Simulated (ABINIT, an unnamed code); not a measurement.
## A GW run on NaHO (Cmcm) in ABINIT, with inputs changed

What do changed inputs do to GW on NaHO (Cmcm)?

Main program and level: ABINIT 10.8.3; LDA and many-body steps on it, plane waves.

Most raw output is cut from this account.

## (1) Starting point

Symmetry: Cmcm, No. 63, orthorhombic system. The conventional cell has a = 3.369 Å, b = 10.903 Å, c = 3.353 Å, α = 90.00°, β = 90.00°, γ = 90.00°. Nearest to Na lie 5 O at 2.28 to 2.40 Å. Nearest to H lie 1 O at 0.97 Å. Nearest to O lie 1 H at 0.97 Å and 5 Na at 2.28 to 2.40 Å. Farther neighbours and most contacts between anions are not listed.

The cell and positions are those that the Materials Project relaxed with its own functionals (PBE, PBE+U or r2SCAN), kept fixed.

## (2) Screening, 4×4×4 mesh, 90 bands, screening to 141.5 eV

This step: ABINIT 10.8.3; RPA screening on LDA, plane waves, norm-conserving pseudopotentials.

The RPA dielectric matrix is built and inverted for each q.

Input file run.abi:

```
acell 3*1.0 Angstrom
rprim 
  1.684293693600 -5.451258420600 0.000000000000
  1.684293693600 5.451258420600 0.000000000000
  0.000000000000 0.000000000000 3.353144600000
ntypat 3
znucl 11 1 8
natom 6
typat 1 1 2 2 3 3
xred 
  0.339311000000 0.660689000000 0.250000000000
  0.660689000000 0.339311000000 0.750000000000
  0.041956340000 0.958043660000 0.250000000000
  0.958043660000 0.041956340000 0.750000000000
  0.869525650000 0.130474350000 0.750000000000
  0.130474350000 0.869525650000 0.250000000000
pp_dirpath "pseudos"
pseudos "Na.upf, H.upf, O.upf"
ecut 38
ngkpt 4 4 4
nshiftk 1
shiftk 0 0 0
kptopt 1
chksymbreak 0
istwfk *1
occopt 1
irdwfk 1
optdriver 3
nband 90
ecuteps 5.2
inclvkb 2
awtr 1
symchi 1
indata_prefix "in"
outdata_prefix "out"
tmpdata_prefix "tmp"
fftgw 31
```

Started as:

```console
$ OMP_NUM_THREADS=1 mpirun -n 8 abinit run.abi > log
```

Run time: 44 s. Hardware: 8 MPI ranks of AMD EPYC 9R45, shared host; peak memory 4.1 GiB; 5.8 min of CPU time.

This step gave:

```yaml
eps_infinity_with_local_fields_on_this_mesh_along_the_program_s_q_direction: 2.450
the_same_without_local_fields: 2.619
plasma_frequency: 26.77 eV
plane_waves_in_the_screening_matrix: 243
```

Local fields lower ε∞ by 6 %. On a Γ-centred mesh this coarse the value itself is usually too large, while a short band sum pulls it down.

## (3) Base

The self-energy is evaluated for the states that the input lists, and the levels follow from it, in one-shot runs by the linearised quasiparticle equation.

This step: G0W0 on LDA, plane waves, norm-conserving pseudopotentials.

run.abi: that of step 2 with these lines changed.

```diff
@@ -27,8 +27,15 @@
 irdwfk 1
-optdriver 3
+optdriver 4
 nband 90
+gwcalctyp 0
+ecutsigx 38
+symsigma 1
+nkptgw 1
+kptgw 
+  0.0000000000 0.0000000000 0.0000000000
+bdgw 
+  15 18
 ecuteps 5.2
-inclvkb 2
-awtr 1
-symchi 1
+irdscr 1
+ppmodel 1
 indata_prefix "in"
```

Elapsed: 4.2 s, on 8 MPI ranks; peak memory 2.2 GiB; 32 s of CPU time.

Numbers from this step:

- G0W0 gap on the points computed: 5.847 eV
- starting gap on the mesh: 2.901 eV
- k of the valence top: 0, 0, 0
- k of the conduction bottom: 0, 0, 0
- Z at the valence top: 0.789
- Z at the conduction bottom: 0.864
- least direct G0W0 gap on the computed points: 5.847 eV

The gap on the mesh goes from 2.90 eV to 5.85 eV, a correction of +2.95 eV.

## (4) Exchange cutoff

run.abi: that of step 3 with these lines changed.

```diff
@@ -30,3 +30,3 @@
 gwcalctyp 0
-ecutsigx 38
+ecutsigx 11.4
 symsigma 1
```

Wall time 4.3 s (8 MPI ranks); peak memory 2.2 GiB; 32 s of CPU time.

This step gave:

| Property | Result |
| --- | --- |
| G0W0 gap on the points computed | 5.677 eV |
| starting gap on the mesh | 2.901 eV |
| k of the valence top | 0, 0, 0 |
| k of the conduction bottom | 0, 0, 0 |
| Z at the valence top | 0.789 |
| Z at the conduction bottom | 0.864 |
| least direct G0W0 gap on the computed points | 5.677 eV |

## (5) Point off the mesh

run.abi: that of step 4 with these lines changed.

```diff
@@ -30,3 +30,3 @@
 gwcalctyp 0
-ecutsigx 11.4
+ecutsigx 38
 symsigma 1
@@ -34,5 +34,5 @@
 kptgw 
-  0.0000000000 0.0000000000 0.0000000000
+  0.137 0.291 0
 bdgw 
-  15 18
+  16 17
 ecuteps 5.2
```

It took 1.5 s on 8 MPI ranks; peak memory 0.06 GiB.

The run stopped with an error after 1.5 s.

The program's words: k-point [ 1.3700E-01,  2.9100E-01,  0.0000E+00]  not in the list of k points treated in the preparatory SCF run. Change kptgw, or shiftk of previous run.

The fault put into this input: point off the mesh.

## (6) Side by side

Times are wall times on 8 MPI ranks of AMD EPYC 9R45, shared host, good to a factor of about two. A run's time includes the screening step that it read.

| run | mesh | bands | screening cutoff (eV) | DFT gap (eV) | gap on the mesh (eV) | direct (eV) | ε∞ used | time |
| --- | --- | --- | --- | --- | --- | --- | --- | --- |
| base | 4×4×4 | 90 | 141.5 | 2.901 | 5.847 | 5.847 | 2.45 | 48 s |
| exchange cutoff | 4×4×4 | 90 | 141.5 | 2.901 | 5.677 | 5.677 | 2.45 | 48 s |

## (7) Outcome

* base: 5.847 eV
* exchange cutoff: 5.677 eV
* known limits: not at the basis limit; coarse k mesh

Exchange cutoff: −0.170 eV against base (keys changed: ecutsigx). Bands and cutoff are finite, so the gap is not at the basis limit. The miss can reach some tenths of an eV and take either sign; the mesh is an error of its own. In the G0W0 runs levels were corrected at 1 k point alone, so a gap called «on the mesh» is the least over those, and an edge elsewhere would be missed. The 4×4×4 mesh is coarse for this cell, which bears on the long-range parts of exchange and screening.

[Paths, hosts, dates, memory and timing lines, banners, echoed tables and standing remarks are left out of the program output.]

[Logs are printed without paths, hosts, clocks, repeated set-up lines and the standing remarks that a program may print on its own settings, such as how far it seeks lower states.]

[Runs of the session that timed out or met a known fault of the program may be left out.]

[Hosts, paths, dates, database ids (printed as entryN), source tags and the programs' standing remarks are cut or masked in the printed files.]

[G0W0 gaps are taken among the corrected bands and points alone; a level outside them can change the order at an edge.]

[Where the unnamed code stands beside ABINIT at settings called matched, ABINIT's density can come from a denser mesh and the files from another edition; pairs whose starting gaps differed by over 0.03 eV were left out, so agreement reads better than it is.]
